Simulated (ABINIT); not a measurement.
# SnS2 (P-3m1): a self-consistent loop beyond G0W0, cycle by cycle, part 2 of 3

Aim: iterate the self-energy on SnS2 (P-3m1) and follow the gap from cycle to cycle.

ABINIT 10.8.3; PBE and many-body steps on it, plane waves. Known limits of the many-body steps: not at the basis limit; no spin-orbit coupling; coarse k mesh.

So far. Step 5 (evGW0, cycle 1): Against G0W0 in ABINIT (3×3×2 mesh, 194 bands, screening to 163.3 eV, Godby-Needs plasmon pole), the gap moves by +0.251 eV. This first cycle still uses the starting levels; it takes the full correction, at all points of the mesh, and its linearised value is 2.761 eV. Step 6 (evGW0, cycle 2): Against the cycle before, the gap moves by −0.158 eV.

## (7) evGW0, cycle 3

Level of this step: evGW0 on PBE, plane waves, norm-conserving pseudopotentials (ABINIT).

Input file run.abi:

```
acell 3*1.0 Angstrom
rprim 
  3.645599877581 0.000000028408 0.000000000000
  -1.822799963392 3.157182091815 0.000000000000
  0.000000000000 0.000000000000 5.893400000000
ntypat 2
znucl 50 16
natom 3
typat 1 2 2
xred 
  -0.000000000000 0.000000000000 0.000000000000
  0.333333333333 0.666666666667 0.252241545298
  0.666666666667 0.333333333333 0.747758454702
pp_dirpath "pseudos"
pseudos "Sn.upf, S.upf"
ecut 38
ngkpt 3 3 2
nshiftk 1
shiftk 0 0 0
kptopt 1
chksymbreak 0
istwfk *1
occopt 1
irdwfk 1
optdriver 4
nband 194
gwcalctyp 10
ecutsigx 38
symsigma 1
nkptgw 6
kptgw 
  0.0000000000 0.0000000000 0.0000000000
  0.3333333333 0.0000000000 0.0000000000
  0.3333333333 0.3333333333 0.0000000000
  0.0000000000 0.0000000000 0.5000000000
  0.3333333333 0.0000000000 0.5000000000
  0.3333333333 0.3333333333 0.5000000000
bdgw 
  12 21
  12 21
  12 21
  12 21
  12 21
  12 21
ecuteps 6
irdscr 1
ppmodel 1
irdqps 1
indata_prefix "in"
outdata_prefix "out"
tmpdata_prefix "tmp"
```

Command:

```
$ OMP_NUM_THREADS=1 mpirun -n 8 abinit run.abi > log
```

Log:

```text
.Version 10.8.3 of ABINIT. v10.8.2 released Aug 2026.

 Symmetries : space group P-3 m 1 (#164); Bravais hP (primitive hexag.)
[... echo of the input left out ...]
== DATASET  1 ==================================================================
-   mpi_nproc: 8, omp_nthreads: 1 (-1 if OMP is not activated)

--- !DatasetInfo
iteration_state: {dtset: 1, }
dimensions: {natom: 3, nkpt: 6, mband: 194, nsppol: 1, nspinor: 1, nspden: 1, mpw: 5179, }
cutoff_energies: {ecut:  38.0, pawecutdg:  -1.0, }
[...]
.  kptgw no:  4; Maximum DeltaE = (  -0.008   0.000) for band index:  7
.  kptgw no:  5; Maximum DeltaE = (   0.041  -0.001) for band index:  1
.  kptgw no:  6; Maximum DeltaE = (  -0.007  -0.000) for band index:  7

== END DATASET(S) ==============================================================
================================================================================

 -outvars: echo values of variables after computation  --------
           etotal      0.0000000000E+00
            nband         194
             nkpt           6
          spgroup         164
 [... the other variables as echoed above ...]

 Calculation completed.
```

It took 91 s on 8 MPI ranks of Intel Xeon Platinum 8259CL at 2.50GHz (Skylake/Cascade Lake), shared host; peak memory 2 GiB.

Numbers from this step:

```yaml
quasiparticle_gap_on_the_mesh: 2.876 eV
gap_of_the_density_functional_on_the_mesh: 1.876 eV
k_of_the_valence_top: 0, 0, 0
k_of_the_conduction_bottom: 0.3333, 0, 0.5
least_direct_quasiparticle_gap_on_the_computed_points: 2.956 eV
```

Against the cycle before, the gap moves by +0.022 eV.

## (8) evGW0, cycle 4

run.abi is that of step 7.

Log:

```text
.Version 10.8.3 of ABINIT. v10.8.2 released Aug 2026.

 Symmetries : space group P-3 m 1 (#164); Bravais hP (primitive hexag.)
[... echo of the input left out ...]
== DATASET  1 ==================================================================
-   mpi_nproc: 8, omp_nthreads: 1 (-1 if OMP is not activated)

--- !DatasetInfo
iteration_state: {dtset: 1, }
dimensions: {natom: 3, nkpt: 6, mband: 194, nsppol: 1, nspinor: 1, nspden: 1, mpw: 5179, }
cutoff_energies: {ecut:  38.0, pawecutdg:  -1.0, }
[...]
.  kptgw no:  4; Maximum DeltaE = (  -0.001   0.003) for band index:  1
.  kptgw no:  5; Maximum DeltaE = (  -0.017  -0.002) for band index:  1
.  kptgw no:  6; Maximum DeltaE = (   0.001   0.004) for band index:  4

== END DATASET(S) ==============================================================
================================================================================

 -outvars: echo values of variables after computation  --------
           etotal      0.0000000000E+00
            nband         194
             nkpt           6
          spgroup         164
 [... the other variables as echoed above ...]

 Calculation completed.
```

The job ended after 81 s (8 MPI ranks; peak memory 2 GiB).

This step gave:

```
quasiparticle gap on the mesh                         : 2.873 eV
gap of the density functional on the mesh             : 1.876 eV
k of the valence top                                  : 0, 0, 0
k of the conduction bottom                            : 0.3333, 0, 0.5
least direct quasiparticle gap on the computed points : 2.953 eV
```

Against the cycle before, the gap moves by −0.003 eV.

## (9) Screening, 3×3×2 mesh, 194 bands, screening to 163.3 eV

This step: RPA screening on PBE, plane waves, norm-conserving pseudopotentials.

Input file run.abi:

```
acell 3*1.0 Angstrom
rprim 
  3.645599877581 0.000000028408 0.000000000000
  -1.822799963392 3.157182091815 0.000000000000
  0.000000000000 0.000000000000 5.893400000000
ntypat 2
znucl 50 16
natom 3
typat 1 2 2
xred 
  -0.000000000000 0.000000000000 0.000000000000
  0.333333333333 0.666666666667 0.252241545298
  0.666666666667 0.333333333333 0.747758454702
pp_dirpath "pseudos"
pseudos "Sn.upf, S.upf"
ecut 38
ngkpt 3 3 2
nshiftk 1
shiftk 0 0 0
kptopt 1
chksymbreak 0
istwfk *1
occopt 1
irdwfk 1
optdriver 3
nband 194
ecuteps 6
inclvkb 2
awtr 1
symchi 1
gwcalctyp 10
mbpt_sciss 1.044 eV
nqptdm 1
qptdm 
  0 0 0
indata_prefix "in"
outdata_prefix "out"
tmpdata_prefix "tmp"
```

Log:

```text
.Version 10.8.3 of ABINIT. v10.8.2 released Aug 2026.

 Symmetries : space group P-3 m 1 (#164); Bravais hP (primitive hexag.)
[... echo of the input left out ...]
== DATASET  1 ==================================================================
-   mpi_nproc: 8, omp_nthreads: 1 (-1 if OMP is not activated)

--- !DatasetInfo
iteration_state: {dtset: 1, }
dimensions: {natom: 3, nkpt: 6, mband: 194, nsppol: 1, nspinor: 1, nspden: 1, mpw: 5179, }
cutoff_energies: {ecut:  38.0, pawecutdg:  -1.0, }
electrons: {nelect:   3.40000000E+01, charge:   0.00000000E+00, occopt:   1.00000000E+00, tsmear:   1.00000000E-02, }

 SCREENING: Calculation of the susceptibility and dielectric matrices

 Based on a program developped by R.W. Godby, V. Olevano, G. Onida, and L. Reining.
 Incorporated in ABINIT by V. Olevano, G.-M. Rignanese, and M. Torrent.
.Using double precision arithmetic ; gwpc =  8

[... cell and pseudopotentials left out ...]
--------------------------------------------------------------------------------

 ==== K-mesh for the wavefunctions ====
 Number of points in the irreducible wedge :     6
[... list of points left out ...]
 Together with 12 symmetry operations and time-reversal symmetry
 yields    18 points in the full Brillouin Zone.

 ==== Q-mesh for the screening function ====
 Number of points in the irreducible wedge :     6
[... list of points left out ...]
 Together with 12 symmetry operations and time-reversal symmetry
 yields    18 points in the full Brillouin Zone.

 setmesh: FFT mesh size selected  =    24x   24x   45
          total number of points  =        25920

 vcoul_init : cutoff-mode = AUXILIARY_FUNCTION
 q-points for optical limit:   1
     1)      0.000010    0.000020    0.000030

 Dielectric matrix will be calculated only for some
 selected q points provided by the user through the input variables
 nqptdm and qptdm

- screening: taking advantage of time-reversal symmetry
- Maximum band index for partially occupied states nbvw = 17
- Remaining bands to be divided among processors   nbcw = 177
- Number of bands treated by each node ~22

 rdqps: reading QP wavefunctions of the previous step
        looking for file in_QPS
 file not found, 1st iteration initialized with KS eigenelements

 screening : performing a first self-consistency
 update of the energies in W by a scissor operator
 applying a scissor operator of [eV] :   1.044

 Number of electrons calculated from density =   34.0000; Expected =   34.0000
 average of density, n =  0.074276
 r_s =    1.4758
 omega_plasma =   26.2893 [eV]

 calculating chi0 at frequencies [eV] :
  1    0.000000E+00    0.000000E+00
  2    0.000000E+00    2.628933E+01

--------------------------------------------------------------------------------
  q-point number  1        q = ( 0.000000, 0.000000, 0.000000) [r.l.u.]
--------------------------------------------------------------------------------
[... chi0 elements left out ...]
 For q-point:  0.000010 0.000020 0.000030
  dielectric constant =   9.3155
  dielectric constant without local fields =  10.6978

  Average fulfillment of the sum rule on Im[epsilon] for q-point    1 :     77.66  [%]
[... wings left out ...]
== END DATASET(S) ==============================================================
================================================================================

 -outvars: echo values of variables after computation  --------
           etotal      0.0000000000E+00
            nband         194
             nkpt           6
          spgroup         164
 [... the other variables as echoed above ...]

 Calculation completed.
```

Elapsed: 12 s, on 8 MPI ranks; peak memory 1.6 GiB; 96 s of CPU time.

This step gave:

```
ε∞ with local fields, on this mesh, along the program's q direction : 9.316
the same without local fields                                       : 10.70
plasma frequency                                                    : 26.29 eV
plane waves in the screening matrix                                 : 313
```

This screening uses the functional's bands under a rigid shift, the mean opening of the cycle before.

## (10) Screening, 3×3×2 mesh, 194 bands, screening to 163.3 eV

This step: RPA screening on PBE from quasiparticle energies, plane waves, norm-conserving pseudopotentials.

run.abi, as its differences from that of step 9:

```diff
@@ -30,7 +30,11 @@
 symchi 1
+irdqps 1
 gwcalctyp 10
-mbpt_sciss 1.044 eV
-nqptdm 1
+nqptdm 5
 qptdm 
-  0 0 0
+  0.3333333333 0.0000000000 0.0000000000
+  0.3333333333 0.3333333333 0.0000000000
+  0.0000000000 0.0000000000 0.5000000000
+  0.3333333333 0.0000000000 0.5000000000
+  0.3333333333 0.3333333333 0.5000000000
 indata_prefix "in"
```

Input file mrgscr.stdin:

```
2
merged
q0_SCR
out_SCR
1
```

Command:

```
$ OMP_NUM_THREADS=1 mpirun -n 8 abinit run.abi > log; mrgscr < mrgscr.stdin
```

Log:

```text
.Version 10.8.3 of ABINIT. v10.8.2 released Aug 2026.

 Symmetries : space group P-3 m 1 (#164); Bravais hP (primitive hexag.)
[... echo of the input left out ...]
== DATASET  1 ==================================================================
-   mpi_nproc: 8, omp_nthreads: 1 (-1 if OMP is not activated)

--- !DatasetInfo
iteration_state: {dtset: 1, }
dimensions: {natom: 3, nkpt: 6, mband: 194, nsppol: 1, nspinor: 1, nspden: 1, mpw: 5179, }
cutoff_energies: {ecut:  38.0, pawecutdg:  -1.0, }
[...]
q-point number  1        q = ( 0.333333, 0.000000, 0.000000) [r.l.u.]
--------------------------------------------------------------------------------
[... chi0 elements left out ...]
  Average fulfillment of the sum rule on Im[epsilon] for q-point    2 :     80.90  [%]

--------------------------------------------------------------------------------
  q-point number  2        q = ( 0.333333, 0.333333, 0.000000) [r.l.u.]
--------------------------------------------------------------------------------
[... chi0 elements left out ...]
  Average fulfillment of the sum rule on Im[epsilon] for q-point    3 :     78.57  [%]

 [... 3 further q-points ...]
```

Run time: 23 s. Hardware: 8 MPI ranks; peak memory 1.5 GiB.

Numbers from this step:

| Item | Value |
| --- | --- |
| plasma frequency | 26.29 eV |
| plane waves in the screening matrix | 313 |

This screening reads the quasiparticle levels of the cycle before.

## (11) evGW, cycle 1

This step: evGW on PBE, plane waves, norm-conserving pseudopotentials.

run.abi, as its differences from that of step 10:

```diff
@@ -24,12 +24,10 @@
 irdwfk 1
-optdriver 3
+optdriver 4
 nband 194
-ecuteps 6
-inclvkb 2
-awtr 1
-symchi 1
-irdqps 1
 gwcalctyp 10
-nqptdm 5
-qptdm 
+ecutsigx 38
+symsigma 1
+nkptgw 6
+kptgw 
+  0.0000000000 0.0000000000 0.0000000000
   0.3333333333 0.0000000000 0.0000000000
@@ -39,2 +37,13 @@
   0.3333333333 0.3333333333 0.5000000000
+bdgw 
+  12 21
+  12 21
+  12 21
+  12 21
+  12 21
+  12 21
+ecuteps 6
+irdscr 1
+ppmodel 1
+irdqps 1
 indata_prefix "in"
```

Command:

```
$ OMP_NUM_THREADS=1 mpirun -n 8 abinit run.abi > log
```

Log:

```text
.Version 10.8.3 of ABINIT. v10.8.2 released Aug 2026.

 Symmetries : space group P-3 m 1 (#164); Bravais hP (primitive hexag.)
[... echo of the input left out ...]
== DATASET  1 ==================================================================
-   mpi_nproc: 8, omp_nthreads: 1 (-1 if OMP is not activated)

--- !DatasetInfo
iteration_state: {dtset: 1, }
dimensions: {natom: 3, nkpt: 6, mband: 194, nsppol: 1, nspinor: 1, nspden: 1, mpw: 5179, }
cutoff_energies: {ecut:  38.0, pawecutdg:  -1.0, }
[...]
.  kptgw no:  4; Maximum DeltaE = (   0.087   0.000) for band index:  1
.  kptgw no:  5; Maximum DeltaE = (   0.151  -0.000) for band index:  1
.  kptgw no:  6; Maximum DeltaE = (   0.087  -0.000) for band index: 10

== END DATASET(S) ==============================================================
================================================================================

 -outvars: echo values of variables after computation  --------
           etotal      0.0000000000E+00
            nband         194
             nkpt           6
          spgroup         164
 [... the other variables as echoed above ...]

 Calculation completed.
```

The job ended after 80 s (8 MPI ranks; peak memory 2 GiB).

Numbers from this step:

| Item | Value |
| --- | --- |
| quasiparticle gap on the mesh | 3.019 eV |
| gap of the density functional on the mesh | 1.876 eV |
| k of the valence top | 0, 0, 0 |
| k of the conduction bottom | 0.3333, 0, 0.5 |
| least direct quasiparticle gap on the computed points | 3.103 eV |

Against G0W0 in ABINIT (3×3×2 mesh, 194 bands, screening to 163.3 eV, Godby-Needs plasmon pole), the gap moves by +0.258 eV.

## (12) Screening, 3×3×2 mesh, 194 bands, screening to 163.3 eV

This step: RPA screening on PBE, plane waves, norm-conserving pseudopotentials.

Input file run.abi:

```
acell 3*1.0 Angstrom
rprim 
  3.645599877581 0.000000028408 0.000000000000
  -1.822799963392 3.157182091815 0.000000000000
  0.000000000000 0.000000000000 5.893400000000
ntypat 2
znucl 50 16
natom 3
typat 1 2 2
xred 
  -0.000000000000 0.000000000000 0.000000000000
  0.333333333333 0.666666666667 0.252241545298
  0.666666666667 0.333333333333 0.747758454702
pp_dirpath "pseudos"
pseudos "Sn.upf, S.upf"
ecut 38
ngkpt 3 3 2
nshiftk 1
shiftk 0 0 0
kptopt 1
chksymbreak 0
istwfk *1
occopt 1
irdwfk 1
optdriver 3
nband 194
ecuteps 6
inclvkb 2
awtr 1
symchi 1
gwcalctyp 10
mbpt_sciss 1.197 eV
nqptdm 1
qptdm 
  0 0 0
indata_prefix "in"
outdata_prefix "out"
tmpdata_prefix "tmp"
```

Log:

```text
.Version 10.8.3 of ABINIT. v10.8.2 released Aug 2026.

 Symmetries : space group P-3 m 1 (#164); Bravais hP (primitive hexag.)
[... echo of the input left out ...]
== DATASET  1 ==================================================================
-   mpi_nproc: 8, omp_nthreads: 1 (-1 if OMP is not activated)

--- !DatasetInfo
iteration_state: {dtset: 1, }
dimensions: {natom: 3, nkpt: 6, mband: 194, nsppol: 1, nspinor: 1, nspden: 1, mpw: 5179, }
cutoff_energies: {ecut:  38.0, pawecutdg:  -1.0, }
[...]
[... chi0 elements left out ...]
 For q-point:  0.000010 0.000020 0.000030
  dielectric constant =   9.0888
  dielectric constant without local fields =  10.4193

  Average fulfillment of the sum rule on Im[epsilon] for q-point    1 :     78.02  [%]
[... wings left out ...]
== END DATASET(S) ==============================================================
================================================================================

 -outvars: echo values of variables after computation  --------
           etotal      0.0000000000E+00
            nband         194
             nkpt           6
          spgroup         164
 [... the other variables as echoed above ...]

 Calculation completed.
```

Wall time 12 s (8 MPI ranks); peak memory 1.5 GiB; 92 s of CPU time.

This step gave:

```yaml
eps_infinity_with_local_fields_on_this_mesh_along_the_program_s_q_direction: 9.089
the_same_without_local_fields: 10.42
plasma_frequency: 26.29 eV
plane_waves_in_the_screening_matrix: 313
```

This screening uses the functional's bands under a rigid shift, the mean opening of the cycle before.

[end of part 2 of 3]

[Paths, hosts, dates, memory and timing lines, banners, echoed tables and standing remarks are left out of the program output.]

[Logs are printed without paths, hosts, clocks, repeated set-up lines and the standing remarks that a program may print on its own settings, such as how far it seeks lower states.]

[Runs of the session that timed out or met a known fault of the program may be left out.]

[Hosts, paths, dates, database ids (printed as entryN), source tags and the programs' standing remarks are cut or masked in the printed files.]

[G0W0 gaps are taken among the corrected bands and points alone; a level outside them can change the order at an edge.]

[Where the unnamed code stands beside ABINIT at settings called matched, ABINIT's density can come from a denser mesh and the files from another edition; pairs whose starting gaps differed by over 0.03 eV were left out, so agreement reads better than it is.]
